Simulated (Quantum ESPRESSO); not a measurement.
# Moments of EuAl4 from a parallel start, part 2 of 2

Does EuAl4 keep a moment from a parallel start?

Quantum ESPRESSO 7.5; PBE with U = 4.8 eV on Eu f (atomic projectors); plane waves with SSSP 1.3 efficiency PBE potentials, no spin-orbit coupling.

So far, absolute magnetization (μB): step 2 (start 1: ferro +) 7.26; step 5 (Kohn–Sham states 30) 7.26.

### 6. Löwdin moments

Level of this step: PBE with U = 4.8 eV on Eu f (atomic projectors); plane waves with SSSP 1.3 efficiency PBE potentials, no spin-orbit coupling, projections on orthogonalised atomic orbitals (Quantum ESPRESSO).

projwfc.x projects the saved states on orthogonalised atomic orbitals of the pseudopotential files.

What it wrote:

```text
[banner, memory and clock lines left out]
Program PROJWFC v.7.5 starts

     [... lines left out ...]
     file Eu.paw.z_17.atompaw.wentzcovitch.v1.2.upf: wavefunction(s)  6S 0P 5D 0D 4F 0F renormalized
     file Al.pbe-n-kjpaw_psl.1.0.0.UPF: wavefunction(s)  3S 3P renormalized

     IMPORTANT: XC functional enforced from input :
     Exchange-correlation= PBE
                           (   1   4   3   4   0   0   0)
     Any further DFT definition will be discarded
     Please, verify this is what you really want

     G-vector sticks info

     Gaussian broadening (read from input): ngauss,degauss=   0    0.010000

     Calling projwave ....

  Problem Sizes
  natomwfc =           48
  nbnd     =           30
  nkstot   =          204
  npwx     =         4273
  nkb      =          104

     Atomic states used for projection
     (read from pseudopotential files):

     state #   1: atom   1 (Eu ), wfc  1 (l=0 m= 1)
     state #   2: atom   1 (Eu ), wfc  2 (l=0 m= 1)
     state #   3: atom   1 (Eu ), wfc  3 (l=1 m= 1)
     state #   4: atom   1 (Eu ), wfc  3 (l=1 m= 2)
     state #   5: atom   1 (Eu ), wfc  3 (l=1 m= 3)
     state #   6: atom   1 (Eu ), wfc  4 (l=1 m= 1)
     state #   7: atom   1 (Eu ), wfc  4 (l=1 m= 2)
     state #   8: atom   1 (Eu ), wfc  4 (l=1 m= 3)
     state #   9: atom   1 (Eu ), wfc  5 (l=2 m= 1)
     state #  10: atom   1 (Eu ), wfc  5 (l=2 m= 2)
     state #  11: atom   1 (Eu ), wfc  5 (l=2 m= 3)
     state #  12: atom   1 (Eu ), wfc  5 (l=2 m= 4)
     state #  13: atom   1 (Eu ), wfc  5 (l=2 m= 5)
     state #  14: atom   1 (Eu ), wfc  6 (l=2 m= 1)
[...]
state #  21: atom   1 (Eu ), wfc  7 (l=3 m= 3)
     state #  22: atom   1 (Eu ), wfc  7 (l=3 m= 4)
     state #  23: atom   1 (Eu ), wfc  7 (l=3 m= 5)
     state #  24: atom   1 (Eu ), wfc  7 (l=3 m= 6)
     state #  25: atom   1 (Eu ), wfc  7 (l=3 m= 7)
     state #  26: atom   1 (Eu ), wfc  8 (l=3 m= 1)
     state #  27: atom   1 (Eu ), wfc  8 (l=3 m= 2)
     state #  28: atom   1 (Eu ), wfc  8 (l=3 m= 3)
     state #  29: atom   1 (Eu ), wfc  8 (l=3 m= 4)
     state #  30: atom   1 (Eu ), wfc  8 (l=3 m= 5)
     state #  31: atom   1 (Eu ), wfc  8 (l=3 m= 6)
     state #  32: atom   1 (Eu ), wfc  8 (l=3 m= 7)
     state #  33: atom   2 (Al ), wfc  1 (l=0 m= 1)
     state #  34: atom   2 (Al ), wfc  2 (l=1 m= 1)
     state #  35: atom   2 (Al ), wfc  2 (l=1 m= 2)
     state #  36: atom   2 (Al ), wfc  2 (l=1 m= 3)
     state #  37: atom   3 (Al ), wfc  1 (l=0 m= 1)
     state #  38: atom   3 (Al ), wfc  2 (l=1 m= 1)
     state #  39: atom   3 (Al ), wfc  2 (l=1 m= 2)
     state #  40: atom   3 (Al ), wfc  2 (l=1 m= 3)
     state #  41: atom   4 (Al ), wfc  1 (l=0 m= 1)
     state #  42: atom   4 (Al ), wfc  2 (l=1 m= 1)
     state #  43: atom   4 (Al ), wfc  2 (l=1 m= 2)
     state #  44: atom   4 (Al ), wfc  2 (l=1 m= 3)
     state #  45: atom   5 (Al ), wfc  1 (l=0 m= 1)
     state #  46: atom   5 (Al ), wfc  2 (l=1 m= 1)
     state #  47: atom   5 (Al ), wfc  2 (l=1 m= 2)
     state #  48: atom   5 (Al ), wfc  2 (l=1 m= 3)

 [... projections of the bands left out ...]

Lowdin Charges:

     Atom #   1: total charge =  16.6311, s =  2.1988, p =  5.8951, d =  1.5712, f =  6.9661
                 spin up      =  11.8707, s =  1.1088,
                 spin up      =  11.8707, p =  2.9562, pz=  0.9972, px=  0.9795, py=  0.9795,
                 spin up      =  11.8707, d =  0.8968, dz2=  0.1592, dxz=  0.1685, dyz=  0.1685, dx2-y2=  0.1919, dxy=  0.2087,
                 spin up      =  11.8707, f =  6.9088, fz3=  0.9926, fxz2=  0.9869, fyz2=  0.9869, fzx2-zy2=  0.9900, fxyz=  0.9777, fx3-3xy2=  0.9873, f3yx2-y3=  0.9873,
                 spin down    =   4.7604, s =  1.0899,
                 spin down    =   4.7604, p =  2.9388, pz=  0.9917, px=  0.9736, py=  0.9736,
                 spin down    =   4.7604, d =  0.6744, dz2=  0.1012, dxz=  0.1379, dyz=  0.1379, dx2-y2=  0.1377, dxy=  0.1596,
                 spin down    =   4.7604, f =  0.0573, fz3=  0.0056, fxz2=  0.0094, fyz2=  0.0094, fzx2-zy2=  0.0054, fxyz=  0.0048, fx3-3xy2=  0.0113, f3yx2-y3=  0.0113,
                 polarization =   7.1102, s =  0.0189, p =  0.0174, d =  0.2224, f =  6.8515
     Atom #   2: total charge =   2.9773, s =  0.8601, p =  2.1172, d =  0.0000, f =  0.0000
                 spin up      =   1.4737, s =  0.4209,
                 spin up      =   1.4737, p =  1.0528, pz=  0.3924, px=  0.3302, py=  0.3302,
                 spin up      =   1.4737, d =  0.0000, dz2=  0.0000, dxz=  0.0000, dyz=  0.0000, dx2-y2=  0.0000, dxy=  0.0000,
                 spin up      =   1.4737, f =  0.0000, fz3=  0.0000, fxz2=  0.0000, fyz2=  0.0000, fzx2-zy2=  0.0000, fxyz=  0.0000, fx3-3xy2=  0.0000, f3yx2-y3=  0.0000,
                 spin down    =   1.5036, s =  0.4392,
                 spin down    =   1.5036, p =  1.0644, pz=  0.4003, px=  0.3320, py=  0.3320,
                 spin down    =   1.5036, d =  0.0000, dz2=  0.0000, dxz=  0.0000, dyz=  0.0000, dx2-y2=  0.0000, dxy=  0.0000,
                 spin down    =   1.5036, f =  0.0000, fz3=  0.0000, fxz2=  0.0000, fyz2=  0.0000, fzx2-zy2=  0.0000, fxyz=  0.0000, fx3-3xy2=  0.0000, f3yx2-y3=  0.0000,
                 polarization =  -0.0299, s = -0.0184, p = -0.0116, d =  0.0000, f =  0.0000
     Atom #   3: total charge =   2.9773, s =  0.8601, p =  2.1172, d =  0.0000, f =  0.0000
                 spin up      =   1.4737, s =  0.4209,
                 spin up      =   1.4737, p =  1.0528, pz=  0.3924, px=  0.3302, py=  0.3302,
                 spin up      =   1.4737, d =  0.0000, dz2=  0.0000, dxz=  0.0000, dyz=  0.0000, dx2-y2=  0.0000, dxy=  0.0000,
                 spin up      =   1.4737, f =  0.0000, fz3=  0.0000, fxz2=  0.0000, fyz2=  0.0000, fzx2-zy2=  0.0000, fxyz=  0.0000, fx3-3xy2=  0.0000, f3yx2-y3=  0.0000,
                 spin down    =   1.5036, s =  0.4392,
                 spin down    =   1.5036, p =  1.0644, pz=  0.4003, px=  0.3320, py=  0.3320,
                 spin down    =   1.5036, d =  0.0000, dz2=  0.0000, dxz=  0.0000, dyz=  0.0000, dx2-y2=  0.0000, dxy=  0.0000,
                 spin down    =   1.5036, f =  0.0000, fz3=  0.0000, fxz2=  0.0000, fyz2=  0.0000, fzx2-zy2=  0.0000, fxyz=  0.0000, fx3-3xy2=  0.0000, f3yx2-y3=  0.0000,
                 polarization =  -0.0299, s = -0.0184, p = -0.0116, d =  0.0000, f =  0.0000
     Atom #   4: total charge =   3.1435, s =  0.8577, p =  2.2858, d =  0.0000, f =  0.0000
                 spin up      =   1.5637, s =  0.4265,
                 spin up      =   1.5637, p =  1.1372, pz=  0.3811, px=  0.3780, py=  0.3780,
                 spin up      =   1.5637, d =  0.0000, dz2=  0.0000, dxz=  0.0000, dyz=  0.0000, dx2-y2=  0.0000, dxy=  0.0000,
                 spin up      =   1.5637, f =  0.0000, fz3=  0.0000, fxz2=  0.0000, fyz2=  0.0000, fzx2-zy2=  0.0000, fxyz=  0.0000, fx3-3xy2=  0.0000, f3yx2-y3=  0.0000,
                 spin down    =   1.5798, s =  0.4312,
                 spin down    =   1.5798, p =  1.1486, pz=  0.3897, px=  0.3794, py=  0.3794,
                 spin down    =   1.5798, d =  0.0000, dz2=  0.0000, dxz=  0.0000, dyz=  0.0000, dx2-y2=  0.0000, dxy=  0.0000,
                 spin down    =   1.5798, f =  0.0000, fz3=  0.0000, fxz2=  0.0000, fyz2=  0.0000, fzx2-zy2=  0.0000, fxyz=  0.0000, fx3-3xy2=  0.0000, f3yx2-y3=  0.0000,
                 polarization =  -0.0160, s = -0.0047, p = -0.0114, d =  0.0000, f =  0.0000
     Atom #   5: total charge =   3.1435, s =  0.8577, p =  2.2858, d =  0.0000, f =  0.0000
                 spin up      =   1.5637, s =  0.4265,
                 spin up      =   1.5637, p =  1.1372, pz=  0.3811, px=  0.3780, py=  0.3780,
                 spin up      =   1.5637, d =  0.0000, dz2=  0.0000, dxz=  0.0000, dyz=  0.0000, dx2-y2=  0.0000, dxy=  0.0000,
                 spin up      =   1.5637, f =  0.0000, fz3=  0.0000, fxz2=  0.0000, fyz2=  0.0000, fzx2-zy2=  0.0000, fxyz=  0.0000, fx3-3xy2=  0.0000, f3yx2-y3=  0.0000,
                 spin down    =   1.5798, s =  0.4312,
                 spin down    =   1.5798, p =  1.1486, pz=  0.3897, px=  0.3794, py=  0.3794,
                 spin down    =   1.5798, d =  0.0000, dz2=  0.0000, dxz=  0.0000, dyz=  0.0000, dx2-y2=  0.0000, dxy=  0.0000,
                 spin down    =   1.5798, f =  0.0000, fz3=  0.0000, fxz2=  0.0000, fyz2=  0.0000, fzx2-zy2=  0.0000, fxyz=  0.0000, fx3-3xy2=  0.0000, f3yx2-y3=  0.0000,
                 polarization =  -0.0160, s = -0.0047, p = -0.0114, d =  0.0000, f =  0.0000
     Spilling Parameter:   0.0044
```

Elapsed: 7.7 s, on 4 MPI ranks of Arm Neoverse V1, shared host; peak memory 0.78 GiB; 32 s of CPU time.

| atom | moment in the sphere (μB) | Löwdin moment (μB) | Löwdin charge (e) |
| --- | --- | --- | --- |
| Eu1 | 6.895 | 7.110 | 16.631 |
| Al2 | -0.018 | -0.030 | 2.977 |
| Al3 | -0.018 | -0.030 | 2.977 |
| Al4 | -0.012 | -0.016 | 3.143 |
| Al5 | -0.012 | -0.016 | 3.143 |

### 7. Occupations of the corrected shells in the lowest state

Occupations of the Hubbard shells:

```
block  type  shell  spin  electrons                         occupation numbers
    1    Eu     4f    up      6.882  0.973 0.983 0.983 0.984 0.984 0.986 0.988
    1    Eu     4f  down      0.011  0.001 0.001 0.001 0.002 0.002 0.002 0.002
```

### 8. Summary of results

```yaml
state_found: ferromagnetic (from ferro +)
largest_site_moment: 6.89 μB
state_without_moments_under_the_same_u: 10345 meV a seeded atom higher
```

Under a U the spinless run pays the Hubbard penalty of a partly filled shell, so its energy overstates what forming the moments gains. The largest moment reads 6.89 μB in the sphere and 7.11 μB by Löwdin projection; a site moment hangs on how space is shared out. No opposed start was run, so this says nothing of the order that the crystal takes. The 4f shell is half filled, so the spin-only picture is fair.

[Logs and program files are shortened in this print: banners, set-up blocks, solver, clock and traceback lines can be left out without a mark of their own.]

[Logs are printed without paths, hosts, clocks, repeated set-up lines and the standing remarks that a program may print on its own settings, such as how far it seeks lower states.]

[Hosts, paths, dates, database ids (printed as entryN), source tags and the programs' standing remarks are cut or masked in the printed files.]

[Where a cell is said to come from a database of computed structures, the database is the Materials Project.]
